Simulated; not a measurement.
# S_O (+1) in a 72-atom cell of AlPO4 (P3_121)

Aim: the structure, spin and electronic states of S_O in AlPO4 (P3_121) with charge +1. The model is a cell of 72 host atoms with 1 O taken out and 1 S put in.

Program: an electronic-structure code. Level of theory: plane-wave PAW DFT, PBEsol and LDA; relaxation and single points of a defect supercell at fixed charge in a uniform background. Results are calculated unless marked as measured.

Most raw output is cut from this account.

### Step 1. Starting point

The cell holds 72 atoms: 12 Al, 12 P, 47 O and 1 S. Its edges and angles: a = 9.958 Å, b = 9.958 Å, c = 11.022 Å, α = 90.0°, β = 90.0°, γ = 120.0°. It derives from AlPO4 (space group P3_121). Nearest the centre at fractional (0.293, 0.421, 0.450): S8 at 0.00 Å, P6 at 1.54 Å, Al19 at 1.75 Å, O10 at 2.48 Å, O13 at 2.50 Å, O18 at 2.53 Å, O31 at 2.81 Å, O16 at 2.85 Å. The cell carries charge +1.

Screening for the image-charge correction: ε∞ = (2.41, 2.41, 2.45), ε0 = 4.71, from a response run on this crystal (DFPT, PBEsol) at that run's own cell.

The cell's shortest repeat is 10.0 Å.

Spin is on, and the cell's moment is fixed at 1 μB.

### Step 2. Relaxing the atoms, PBEsol

Each atom starts 0.05 Å or so off its site in a random direction. Forces are taken at one point at (¼, ¼, ¼). The cell holds 1 electron fewer than the neutral one, with a uniform background that keeps it neutral on the whole. The electron count is odd, so at least one spin is unpaired; this run locks the moment at 1 μB.

A first try with fixed occupations did not converge (60 cycles in all, 98 s). This run has a Fermi–Dirac width of 0.01 eV.

qp1_M1.relax_smeared/input.yaml

```yaml
crystal:
  lattice:
    - [9.957685, 6.0e-08, 0.0]
    - [-4.97884255, 8.62360814, 0.0]
    - [0.0, 0.0, 11.02217119]
  atoms:
    - { symbol: Al, position: [0.23358586, 0.0, 0.33333333] }
    - { symbol: Al, position: [0.0, 0.23358586, 0.66666667] }
    - { symbol: Al, position: [0.26641414, 0.26641414, 0.0] }
    - { symbol: P, position: [0.23366027, 0.0, 0.83333333] }
    - { symbol: P, position: [0.0, 0.23366027, 0.16666667] }
    - { symbol: P, position: [0.26633973, 0.26633973, 0.5] }
    - { symbol: O, position: [0.12864731, 0.20722959, 0.11620082] }
    - { symbol: S, position: [0.29277041, 0.42141772, 0.44953416] }
    - { symbol: O, position: [0.07858228, 0.37135269, 0.78286749] }
    - { symbol: O, position: [0.42141772, 0.29277041, 0.55046584] }
    - { symbol: O, position: [0.37135269, 0.07858228, 0.21713251] }
    - { symbol: O, position: [0.20722959, 0.12864731, 0.88379918] }
    - { symbol: O, position: [0.20768201, 0.14553231, 0.3975139] }
    - { symbol: O, position: [0.35446769, 0.0621497, 0.73084723] }
    - { symbol: O, position: [0.4378503, 0.29231799, 0.06418056] }
    - { symbol: O, position: [0.0621497, 0.35446769, 0.26915277] }
    - { symbol: O, position: [0.29231799, 0.4378503, 0.93581944] }
    - { symbol: O, position: [0.14553231, 0.20768201, 0.6024861] }
    - { symbol: Al, position: [0.23358586, 0.5, 0.33333333] }
    - { symbol: Al, position: [0.0, 0.73358586, 0.66666667] }
    - { symbol: Al, position: [0.26641414, 0.76641414, 0.0] }
    - { symbol: P, position: [0.23366027, 0.5, 0.83333333] }
    - { symbol: P, position: [0.0, 0.73366027, 0.16666667] }
    - { symbol: P, position: [0.26633973, 0.76633973, 0.5] }
    - { symbol: O, position: [0.12864731, 0.70722959, 0.11620082] }
    - { symbol: O, position: [0.29277041, 0.92141772, 0.44953416] }
    - { symbol: O, position: [0.07858228, 0.87135269, 0.78286749] }
    - { symbol: O, position: [0.42141772, 0.79277041, 0.55046584] }
    - { symbol: O, position: [0.37135269, 0.57858228, 0.21713251] }
    - { symbol: O, position: [0.20722959, 0.62864731, 0.88379918] }
    - { symbol: O, position: [0.20768201, 0.64553231, 0.3975139] }
    - { symbol: O, position: [0.35446769, 0.5621497, 0.73084723] }
    - { symbol: O, position: [0.4378503, 0.79231799, 0.06418056] }
    - { symbol: O, position: [0.0621497, 0.85446769, 0.26915277] }
    - { symbol: O, position: [0.29231799, 0.9378503, 0.93581944] }
    - { symbol: O, position: [0.14553231, 0.70768201, 0.6024861] }
    - { symbol: Al, position: [0.73358586, 0.0, 0.33333333] }
    - { symbol: Al, position: [0.5, 0.23358586, 0.66666667] }
    - { symbol: Al, position: [0.76641414, 0.26641414, 0.0] }
    - { symbol: P, position: [0.73366027, 0.0, 0.83333333] }
    - { symbol: P, position: [0.5, 0.23366027, 0.16666667] }
    - { symbol: P, position: [0.76633973, 0.26633973, 0.5] }
    - { symbol: O, position: [0.62864731, 0.20722959, 0.11620082] }
    - { symbol: O, position: [0.79277041, 0.42141772, 0.44953416] }
    - { symbol: O, position: [0.57858228, 0.37135269, 0.78286749] }
    - { symbol: O, position: [0.92141772, 0.29277041, 0.55046584] }
    - { symbol: O, position: [0.87135269, 0.07858228, 0.21713251] }
    - { symbol: O, position: [0.70722959, 0.12864731, 0.88379918] }
    - { symbol: O, position: [0.70768201, 0.14553231, 0.3975139] }
    - { symbol: O, position: [0.85446769, 0.0621497, 0.73084723] }
    - { symbol: O, position: [0.9378503, 0.29231799, 0.06418056] }
    - { symbol: O, position: [0.5621497, 0.35446769, 0.26915277] }
    - { symbol: O, position: [0.79231799, 0.4378503, 0.93581944] }
    - { symbol: O, position: [0.64553231, 0.20768201, 0.6024861] }
    - { symbol: Al, position: [0.73358586, 0.5, 0.33333333] }
    - { symbol: Al, position: [0.5, 0.73358586, 0.66666667] }
    - { symbol: Al, position: [0.76641414, 0.76641414, 0.0] }
    - { symbol: P, position: [0.73366027, 0.5, 0.83333333] }
    - { symbol: P, position: [0.5, 0.73366027, 0.16666667] }
    - { symbol: P, position: [0.76633973, 0.76633973, 0.5] }
    - { symbol: O, position: [0.62864731, 0.70722959, 0.11620082] }
    - { symbol: O, position: [0.79277041, 0.92141772, 0.44953416] }
    - { symbol: O, position: [0.57858228, 0.87135269, 0.78286749] }
    - { symbol: O, position: [0.92141772, 0.79277041, 0.55046584] }
    - { symbol: O, position: [0.87135269, 0.57858228, 0.21713251] }
    - { symbol: O, position: [0.70722959, 0.62864731, 0.88379918] }
    - { symbol: O, position: [0.70768201, 0.64553231, 0.3975139] }
    - { symbol: O, position: [0.85446769, 0.5621497, 0.73084723] }
    - { symbol: O, position: [0.9378503, 0.79231799, 0.06418056] }
    - { symbol: O, position: [0.5621497, 0.85446769, 0.26915277] }
    - { symbol: O, position: [0.79231799, 0.9378503, 0.93581944] }
    - { symbol: O, position: [0.64553231, 0.70768201, 0.6024861] }
  host:
    repeats: [2, 2, 1]
    atoms:
      - { symbol: Al, position: [0.46717172, 0.0, 0.33333333] }
      - { symbol: Al, position: [0.0, 0.46717172, 0.66666667] }
      # ... 16 more atoms of the perfect host
total_charge: 1
basis:
  ecutwfc: 420
  xc_grid: 2
hamiltonian:
  xc: pbesol
kpoints:
  mp_grid: { grid: [1, 1, 1], shift: [0.25, 0.25, 0.25] }
magnetization:
  spin_polarized: true
  initial_magnetization: 1
  spin_locking: { lock_magnetization: hard }
scf:
  occupations: { method: fermi_dirac, width: 0.01 }
  max_iter: 60
output:
  forces: true
  charged_corrections:
    epsilon: [2.41, 2.41, 2.45]
    static_epsilon: 4.71
    defect_position: [0.29277, 0.421418, 0.449534]
relax:
  f_tol: 0.02
  max_steps: 80
  random_displacement: { amplitude: 0.05, seed: 3028 }
checkpoint:
  write: "../qp1_M1.relax_smeared.run"
  compress: false
  write_wavefunctions: true
  write_every: 100000
```

Command:

```sh
dft run input.yaml --threads 4 --pin off --max-ram 7536MiB --backend cpu --events-out ev --progress --plain --runs-dir out
```

Wall time 4.9 min (4 threads of Arm Neoverse V1, shared host); peak memory 2.8 GiB; 19 min of CPU time.

Step by step:

```tsv
step	energy less that of the first step (eV)	largest force component (eV/Å)
1	0.0000	24.8054
2	-7.9504	6.6258
3	-10.6766	2.1948
4	-11.3366	0.7616
5	-11.4509	0.4580
6	-11.5842	0.1466
7	-11.5912	0.0624
8	-11.5935	0.0537
9	-11.5957	0.0239
10	-11.5961	0.0163
```

The atoms that moved most (Å, from the sites as typed, ahead of the random displacement, the mean shift of all atoms taken out):

```tsv
atom	dx	dy	dz	length
S8	0.444	0.471	0.113	0.656
O10	0.147	-0.423	0.046	0.450
Al19	-0.216	0.131	-0.224	0.338
Al38	0.180	-0.169	0.117	0.273
O35	-0.199	-0.026	0.167	0.261
O14	0.154	-0.127	0.163	0.257
P6	0.134	-0.197	0.088	0.254
O29	-0.142	0.052	-0.179	0.235
```

The largest force component ends at 0.0163 eV/Å, within the tolerance of 0.02 eV/Å. The energy fell by 11.60 eV, counted from the randomly displaced start.

Neighbours of S8 at the end:

```tsv
atom	distance (Å)
P6	2.084
Al19	2.328
O10	2.783
O18	2.917
O13	2.973
O67	2.988
O31	3.014
O29	3.060
O28	3.068
O32	3.100
```

### Step 3. Single point on the relaxed structure

The relaxed structure is kept and the sampling changed to a 2×2×2 shifted mesh. This run also reports how far each state near the gap is spread, and the spin density at the nuclei.

The sampling is now a 2×2×2 shifted mesh.

qp1_M1.point/input.yaml

```yaml
crystal:
  checkpoint: "../qp1_M1.relax_smeared.run"
  host: checkpoint
total_charge: 1
basis:
  ecutwfc: 420
  xc_grid: 2
hamiltonian:
  xc: pbesol
kpoints:
  mp_grid: { grid: [2, 2, 2], shift: [0.5, 0.5, 0.5] }
magnetization:
  spin_polarized: true
  initial_magnetization: 1
  spin_locking: { lock_magnetization: hard }
scf:
  occupations: { method: fermi_dirac, width: 0.01 }
  max_iter: 60
output:
  forces: true
  eigenvalues: true
  charged_corrections:
    epsilon: [2.41, 2.41, 2.45]
    static_epsilon: 4.71
    defect_position: [0.29277, 0.421418, 0.449534]
  eigenstates: { localisation: true }
  populations: true
  efg: {}
  band_densities: [{ bands: [v1, v1] }, { bands: [c1, c1] }]
  write_density: true
  write_potential: true
  volumetric_format: npy
checkpoint:
  read: "../qp1_M1.relax_smeared.run"
  write: "../qp1_M1.point.run"
  compress: false
  write_wavefunctions: false
  write_every: 100000
```

It took 3.3 min on 4 threads; peak memory 5 GiB.

Under PBEsol at a 2×2×2 shifted mesh the largest force component on this structure is 0.02 eV/Å.

From eigenstates.tsv, first k-point; energies on the run's zero. The participation number counts the atoms that a state is spread over, of 72; bands count from 0.

```tsv
spin	band	energy (eV)	occupation	participation	largest share on	share
down	185	2.036	1.00	31.4	O71	0.07
down	186	2.071	1.00	33.3	O17	0.07
down	187	2.100	1.00	32.6	O66	0.07
down	188	2.153	1.00	29.0	O15	0.07
down	189	2.170	1.00	25.0	O53	0.10
down	190	2.200	1.00	31.7	S8	0.09
down	191	2.832	0.00	2.5	S8	0.62
down	192	8.284	0.00	5.2	S8	0.36
down	193	8.652	0.00	58.8	Al19	0.04
down	194	9.241	0.00	44.0	Al19	0.07
down	195	9.311	0.00	48.5	O13	0.05
up	186	2.030	1.00	34.2	O35	0.07
up	187	2.078	1.00	35.5	O66	0.06
up	188	2.111	1.00	34.6	O69	0.06
up	189	2.146	1.00	29.6	O15	0.07
up	190	2.172	1.00	31.9	O71	0.07
up	191	2.192	1.00	20.8	O53	0.13
up	192	8.108	0.00	4.8	S8	0.37
up	193	8.637	0.00	59.5	Al19	0.05
up	194	9.214	0.00	39.6	Al19	0.09
up	195	9.297	0.00	47.9	O13	0.05
up	196	9.436	0.00	56.9	O27	0.03
```

Under PBEsol at the first k-point of a 2×2×2 shifted mesh, the highest filled state is spin down, spread over 32 of 72 atoms, and the lowest empty one, 0.63 eV above it, is spin down, spread over 2 of 72 atoms.

Löwdin populations of the atoms near the centre, and their excess over far atoms of the same element, which can also hold differences between inequivalent host sites (the log counts sites from 0):

```tsv
atom	distance from the centre (Å)	electrons	excess
S8	0.66	5.919	-
P6	1.79	3.000	0.229
Al19	2.08	1.731	0.131
O13	2.53	6.744	-0.038
O18	2.54	6.737	-0.045
O10	2.83	6.757	-0.025
O16	2.87	6.785	0.003
O31	2.91	6.778	-0.004
```

The largest moments in the atoms' spheres: S8 0.36, O18 0.04, O67 0.03, O32 0.03, O29 0.02, O31 0.02 μB.

Isotropic hyperfine couplings from the contact spin densities (Fermi contact term with core polarisation, no dipolar part), the largest:

```tsv
atom	isotope	distance from the centre (Å)	contact spin density (e/Å³)	A (MHz)
P6	31P	1.79	-0.183	-49.2
S8	33S	0.66	0.330	16.8
Al19	27Al	2.08	-0.0903	-15.6
O32	17O	3.31	0.120	-10.8
O67	17O	3.58	0.115	-10.3
P60	31P	4.29	-0.0183	-4.9
O52	17O	3.58	0.0543	-4.9
P59	31P	4.25	-0.0138	-3.7
O29	17O	3.08	0.0347	-3.1
P24	31P	3.67	-0.00820	-2.2
```

Spin density in the bc plane at fractional x = 0.293, through the centre, with atoms of Al and P and O within 0.45 Å of it.

Ten even steps from '0' (-0.01 e/Å³) to '9' (0.23 e/Å³), each cell a mean:
```
0000000000000000000000000000
0000000000000000000000000000
0000000000000000000000000000
0000000000000000000000000000
0000000000000000000000000000
0000000000000000000000000000
0000000000000011000000000000
0000000000000000000000000000
0000000000000000000000000000
0000000000000100000000000000
0000000000023321000000000000
0000000000148952000000000000
0000000000027962000000000000
0000000000001211000000000000
0000000000110000000000000000
0000000000000000000000000000
0000000000000000000000000000
0000000000000000000000000000
0000000000000000000000000000
0000000000000000000000000000
0000000000000000000000000000
0000000000000000000000000000
0000000000000000000000000000
0000000000000000000000000000
```
Columns run along b (10.0 Å), rows up along c (11.0 Å). Atoms in or near the plane, at fractional coordinates: Al at (0.27, 0.00), P at (0.24, 0.51), O at (0.44, 0.93), Al at (0.77, 0.00), P at (0.77, 0.50), O at (0.92, 0.45), O at (0.93, 0.95).

Electrostatic potential energy in the bc plane at fractional x = 0.293, through the centre, with atoms of Al and P and O within 0.45 Å of it. With pseudopotentials it is smooth inside the atoms' cores, unlike the true potential.

Ten even steps from '_' (-42 eV) to '@' (10 eV), each cell a mean:
```
**@@@@@@@@##******++**==::--%%@@@@@@@@##******++**--__..
**%%%%@@%%%%##********::____++%%%%@@%%%%##****####--__..
====**%%####%%%%%%@@%%**----====**%%####%%@@%%@@@@%%**++
____--##%%%%@@@@@@@@@@@@%%==____::##%%%%@@@@@@@@@@@@##==
::::++%%@@@@@@@@@@@@@@@@%%++....--##@@@@@@@@@@@@@@@@%%++
==++##@@@@@@@@@@@@@@@@@@@@##==--**%%@@@@@@@@@@@@@@@@@@##
**##@@@@@@@@@@@@@@@@@@@@@@%%++--**@@@@@@@@@@@@@@@@@@@@%%
@@@@@@@@@@@@@@@@@@@@@@@@@@@@%%%%@@@@@@@@@@@@@@@@@@@@@@@@
@@@@@@@@@@@@@@@@@@@@@@@@@@@@@@@@@@@@@@@@@@@@@@@@@@@@@@@@
@@@@@@@@@@%%######%%@@@@@@@@@@@@@@@@@@@@%%%%##%%@@@@@@@@
@@@@@@@@%%++::..::**%%%%%%%%@@@@@@@@@@%%++::::==##@@@@@@
@@@@@@@@##::______==##**++**%%@@@@@@@@##::______++****%%
@@@@@@@@%%++..__..++**==::--##%%@@@@@@##--____..--____--
%%%%%%@@%%##******%%##++====##%%@@@@@@%%##++++**==..__--
****##%%%%%%%%@@@@@@%%%%##########%%%%%%%%%%%%@@%%##****
++++++##@@@@@@@@@@@@@@@@%%##**++++##%%@@@@@@@@@@@@@@##**
++++**##@@@@@@@@@@@@@@@@%%##++++++**%%@@@@@@@@@@@@@@%%**
****##%%@@@@@@@@@@@@@@@@@@%%##****##%%@@@@@@@@@@@@@@%%##
##**##@@@@@@@@@@@@@@@@@@@@@@##==**%%@@@@@@@@@@@@@@@@@@@@
@@%%@@@@@@@@@@@@@@@@@@@@@@@@%%****@@@@@@@@@@@@@@@@@@@@@@
@@@@@@@@@@@@@@@@@@@@@@@@@@@@@@@@@@@@@@@@@@@@@@@@@@@@@@@@
@@@@@@@@@@@@%%%%%%%%@@@@@@@@@@@@@@@@@@@@%%####%%@@@@@@@@
@@@@@@@@@@%%****++**##@@@@@@@@@@@@@@@@%%**++++**##@@@@@@
@@@@@@@@@@##++**##++**%%%%@@@@@@@@@@@@##++**##++**######
```
Columns run along b (10.0 Å; values clipped at the 3rd and 97th percentile), rows up along c (11.0 Å). Atoms in or near the plane, at fractional coordinates: Al at (0.27, 0.00), P at (0.24, 0.51), O at (0.44, 0.93), Al at (0.77, 0.00), P at (0.77, 0.50), O at (0.92, 0.45), O at (0.93, 0.95).

[end of part 1 of 2]

[Logs are printed without paths, hosts, clocks, repeated set-up lines and the standing remarks that a program may print on its own settings, such as how far it seeks lower states.]

[Hosts, paths, dates, database ids (printed as entryN), source tags and the programs' standing remarks are cut or masked in the printed files.]

[A defect's name tells the site on which it was built; relaxed atoms can leave that site.]

[For some hosts the program warned that the k-mesh of the response run may be too coarse for force constants and the static dielectric constant; such warnings are not shown here.]
